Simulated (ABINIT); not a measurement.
# Li3OBr (Pm-3m): G0W0 in ABINIT against the exchange cutoff, part 2 of 2

How does the gap of Li3OBr (Pm-3m) converge in the exchange cutoff?

ABINIT 10.8.3; LDA and many-body steps on it, plane waves. Known limits of the many-body steps: not at the basis limit; no spin-orbit coupling; coarse k mesh.

So far. Step 2 (Screening, 2×2×2 mesh, 36 bands, screening to 106.1 eV): Local fields lower ε∞ by 11 %. On a Γ-centred mesh this coarse the value itself is usually too large, while a short band sum pulls it down.

## Step 5: 14.4 Ha

Level of this step: G0W0 on LDA, plane waves, norm-conserving pseudopotentials (ABINIT).

The self-energy is evaluated for the states that the input lists, and the levels follow from it, in one-shot runs by the linearised quasiparticle equation.

Contents of run.abi:

```
acell 3*1.0 Angstrom
rprim 
  3.948643000000 0.000000000000 0.000000000000
  0.000000000000 3.948643000000 0.000000000000
  0.000000000000 0.000000000000 3.948643000000
ntypat 3
znucl 3 35 8
natom 5
typat 1 1 1 2 3
xred 
  0.500000000000 0.000000000000 0.000000000000
  0.000000000000 0.000000000000 0.500000000000
  0.000000000000 0.500000000000 0.000000000000
  0.500000000000 0.500000000000 0.500000000000
  0.000000000000 0.000000000000 0.000000000000
pp_dirpath "pseudos"
pseudos "Li.upf, Br.upf, O.upf"
ecut 36
ngkpt 2 2 2
nshiftk 1
shiftk 0 0 0
kptopt 1
chksymbreak 0
istwfk *1
occopt 1
irdwfk 1
optdriver 4
nband 36
gwcalctyp 0
ecutsigx 14.4
symsigma 1
nkptgw 2
kptgw 
  0.5000000000 0.5000000000 0.0000000000
  0.0000000000 0.0000000000 0.0000000000
bdgw 
  10 13
  9 14
ecuteps 3.9
irdscr 1
ppmodel 1
indata_prefix "in"
outdata_prefix "out"
tmpdata_prefix "tmp"
```

Started as:

```sh
OMP_NUM_THREADS=1 mpirun -n 4 abinit run.abi > log
```

Output:

```text
.Version 10.8.3 of ABINIT. v10.8.2 released Aug 2026.

 Symmetries : space group Pm -3 m (#221); Bravais cP (primitive cubic)
[... echo of the input left out ...]
== DATASET  1 ==================================================================
-   mpi_nproc: 4, omp_nthreads: 1 (-1 if OMP is not activated)

--- !DatasetInfo
iteration_state: {dtset: 1, }
dimensions: {natom: 5, nkpt: 4, mband: 36, nsppol: 1, nspinor: 1, nspden: 1, mpw: 4337, }
cutoff_energies: {ecut:  36.0, pawecutdg:  -1.0, }
[...]
Band     E0 <VxcDFT>   SigX SigC(E0)      Z dSigC/dE  Sig(E)    E-E0       E
[...]
13   8.012  -8.680  -3.718  -3.194   0.838  -0.193  -7.198   1.483   9.495
       14   8.012  -8.680  -3.718  -3.194   0.838  -0.193  -7.198   1.483   9.495

== END DATASET(S) ==============================================================
================================================================================

 -outvars: echo values of variables after computation  --------
           etotal      0.0000000000E+00
            nband          36
             nkpt           4
          spgroup         221
 [... the other variables as echoed above ...]

 Calculation completed.
```

Run time: 5.2 s. Hardware: 4 MPI ranks of Arm Neoverse N1, shared host; peak memory 0.23 GiB.

This step gave:

* G0W0 gap on the points computed: 5.939 eV
* starting gap on the mesh: 4.253 eV
* k of the valence top: 0.5, 0.5, 0
* k of the conduction bottom: 0.5, 0.5, 0
* least direct G0W0 gap on the computed points: 5.939 eV

The gap on the mesh goes from 4.25 eV to 5.94 eV, a correction of +1.69 eV.

## Step 6: 25.2 Ha

Edit run.abi of step 5 so:

```diff
@@ -29,3 +29,3 @@
 gwcalctyp 0
-ecutsigx 14.4
+ecutsigx 25.2
 symsigma 1
```

Output:

```text
.Version 10.8.3 of ABINIT. v10.8.2 released Aug 2026.

 Symmetries : space group Pm -3 m (#221); Bravais cP (primitive cubic)
[... echo of the input left out ...]
== DATASET  1 ==================================================================
-   mpi_nproc: 4, omp_nthreads: 1 (-1 if OMP is not activated)

--- !DatasetInfo
iteration_state: {dtset: 1, }
dimensions: {natom: 5, nkpt: 4, mband: 36, nsppol: 1, nspinor: 1, nspden: 1, mpw: 4337, }
cutoff_energies: {ecut:  36.0, pawecutdg:  -1.0, }
[...]
Band     E0 <VxcDFT>   SigX SigC(E0)      Z dSigC/dE  Sig(E)    E-E0       E
[...]
13   8.012  -8.680  -3.734  -3.194   0.838  -0.193  -7.211   1.469   9.481
       14   8.012  -8.680  -3.734  -3.194   0.838  -0.193  -7.211   1.469   9.481

== END DATASET(S) ==============================================================
================================================================================

 -outvars: echo values of variables after computation  --------
           etotal      0.0000000000E+00
            nband          36
             nkpt           4
          spgroup         221
 [... the other variables as echoed above ...]

 Calculation completed.
```

Elapsed: 5.4 s, on 4 MPI ranks; peak memory 0.21 GiB.

Numbers from this step:

```yaml
g0w0_gap_on_the_points_computed: 6.042 eV
starting_gap_on_the_mesh: 4.253 eV
k_of_the_valence_top: 0.5, 0.5, 0
k_of_the_conduction_bottom: 0.5, 0.5, 0
least_direct_g0w0_gap_on_the_computed_points: 6.042 eV
```

Against the run before, the gap moves by +0.103 eV.

## Step 7: 36 Ha

Edit run.abi of step 6 so:

```diff
@@ -29,3 +29,3 @@
 gwcalctyp 0
-ecutsigx 25.2
+ecutsigx 36
 symsigma 1
```

Output:

```text
.Version 10.8.3 of ABINIT. v10.8.2 released Aug 2026.

 Symmetries : space group Pm -3 m (#221); Bravais cP (primitive cubic)
[... echo of the input left out ...]
== DATASET  1 ==================================================================
-   mpi_nproc: 4, omp_nthreads: 1 (-1 if OMP is not activated)

--- !DatasetInfo
iteration_state: {dtset: 1, }
dimensions: {natom: 5, nkpt: 4, mband: 36, nsppol: 1, nspinor: 1, nspden: 1, mpw: 4337, }
cutoff_energies: {ecut:  36.0, pawecutdg:  -1.0, }
[...]
Band     E0 <VxcDFT>   SigX SigC(E0)      Z dSigC/dE  Sig(E)    E-E0       E
[...]
13   8.012  -8.680  -3.736  -3.194   0.838  -0.193  -7.212   1.468   9.480
       14   8.012  -8.680  -3.736  -3.194   0.838  -0.193  -7.212   1.468   9.480

== END DATASET(S) ==============================================================
================================================================================

 -outvars: echo values of variables after computation  --------
           etotal      0.0000000000E+00
            nband          36
             nkpt           4
          spgroup         221
 [... the other variables as echoed above ...]

 Calculation completed.
```

Elapsed: 5.6 s, on 4 MPI ranks; peak memory 0.23 GiB; 22 s of CPU time.

This step gave:

```yaml
g0w0_gap_on_the_points_computed: 6.055 eV
starting_gap_on_the_mesh: 4.253 eV
k_of_the_valence_top: 0.5, 0.5, 0
k_of_the_conduction_bottom: 0.5, 0.5, 0
least_direct_g0w0_gap_on_the_computed_points: 6.055 eV
```

Against the run before, the gap moves by +0.013 eV.

## Step 8: Side by side

Times are wall times on 4 MPI ranks of Arm Neoverse N1, shared host, good to a factor of about two. A run's time includes the screening step that it read.

```csv
run,mesh,bands,screening cutoff (eV),DFT gap (eV),gap on the mesh (eV),direct (eV),ε∞ used,time
3.6 Ha,2×2×2,36,106.1,4.253,4.674,4.674,4.47,11 s
7.2 Ha,2×2×2,36,106.1,4.253,5.546,5.546,4.47,11 s
14.4 Ha,2×2×2,36,106.1,4.253,5.939,5.939,4.47,11 s
25.2 Ha,2×2×2,36,106.1,4.253,6.042,6.042,4.47,11 s
36 Ha,2×2×2,36,106.1,4.253,6.055,6.055,4.47,12 s
```

## Step 9: Summary of results

```
3.6 Ha       : 4.674 eV
7.2 Ha       : 5.546 eV
14.4 Ha      : 5.939 eV
25.2 Ha      : 6.042 eV
36 Ha        : 6.055 eV
known limits : not at the basis limit; no spin-orbit coupling; coarse k mesh
```

The setting moved: exchange cutoff. From 3.6 Ha to 36 Ha the gap moves by +1.38 eV. The last step still moves it by +0.013 eV. Bands and screening cutoff are coupled, so a series along one setting does not show full convergence. Below the screening cutoff the correlation part is cut too. Bands and cutoff are finite, so the gap is not at the basis limit. The miss can reach some tenths of an eV and take either sign; the mesh is an error of its own. In the G0W0 runs levels were corrected at 2 k points alone, so a gap called «on the mesh» is the least over those, and an edge elsewhere would be missed. The 2×2×2 mesh is coarse for this cell, which bears on the long-range parts of exchange and screening. The many-body steps are scalar-relativistic: spin-orbit coupling is not in them.

[Paths, hosts, dates, memory and timing lines, banners, echoed tables and standing remarks are left out of the program output.]

[Logs are printed without paths, hosts, clocks, repeated set-up lines and the standing remarks that a program may print on its own settings, such as how far it seeks lower states.]

[Runs of the session that timed out or met a known fault of the program may be left out.]

[Hosts, paths, dates, database ids (printed as entryN), source tags and the programs' standing remarks are cut or masked in the printed files.]

[G0W0 gaps are taken among the corrected bands and points alone; a level outside them can change the order at an edge.]

[Where the unnamed code stands beside ABINIT at settings called matched, ABINIT's density can come from a denser mesh and the files from another edition; pairs whose starting gaps differed by over 0.03 eV were left out, so agreement reads better than it is.]
